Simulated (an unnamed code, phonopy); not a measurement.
Computed results, one entry a study.

```xyz
1
Lattice="0.000 2.612 2.612 2.612 0.000 2.612 2.612 2.612 0.000" Properties=species:S:1:pos:R:3 pbc="T T T" subject="How Yb (Fm-3m) expands on warming" method="DFT PBE, scalar-relativistic, plane waves, PAW" program="unnamed code and phonopy 4.10.0" settings_of_one_run="cutoff 487.2 eV, 16×16×16 k-mesh, Gaussian occupations, smearing width 0.1 eV, highest temperature 1200 K, 2×2×2 q-mesh" cost="7 runs, 56 min in all on 4 threads of Arm Neoverse V2, shared host (the runs of this entry)" notes="The program’s warnings: thermal expansion settings." settings_of_these_figures="PBE, 487.2 eV, k 16×16×16, q 2×2×2" volume_expansion_coefficient_at_298_k="64.68 1e-6/K" c_p_at_298_k="25.99 J/mol-atom/K" entropy_at_298_k="56.77 J/mol-atom/K" isothermal_bulk_modulus_at_298_k="18.34 GPa" grueneisen_parameter_at_298_k="1.016" volume_at_298_k="36.28 Å³/atom" principal_linear_expansion_coefficients_at_298_k="21.56, 21.56, 21.56 1e-6/K"
Yb    0.000    0.000    0.000
```

[Logs are printed without paths, hosts, clocks, repeated set-up lines and the standing remarks that a program may print on its own settings, such as how far it seeks lower states.]

[Hosts, paths, dates, database ids (printed as entryN), source tags and the programs' standing remarks are cut or masked in the printed files.]

[A step with changed settings may run another functional than the one named; its input shows which.]
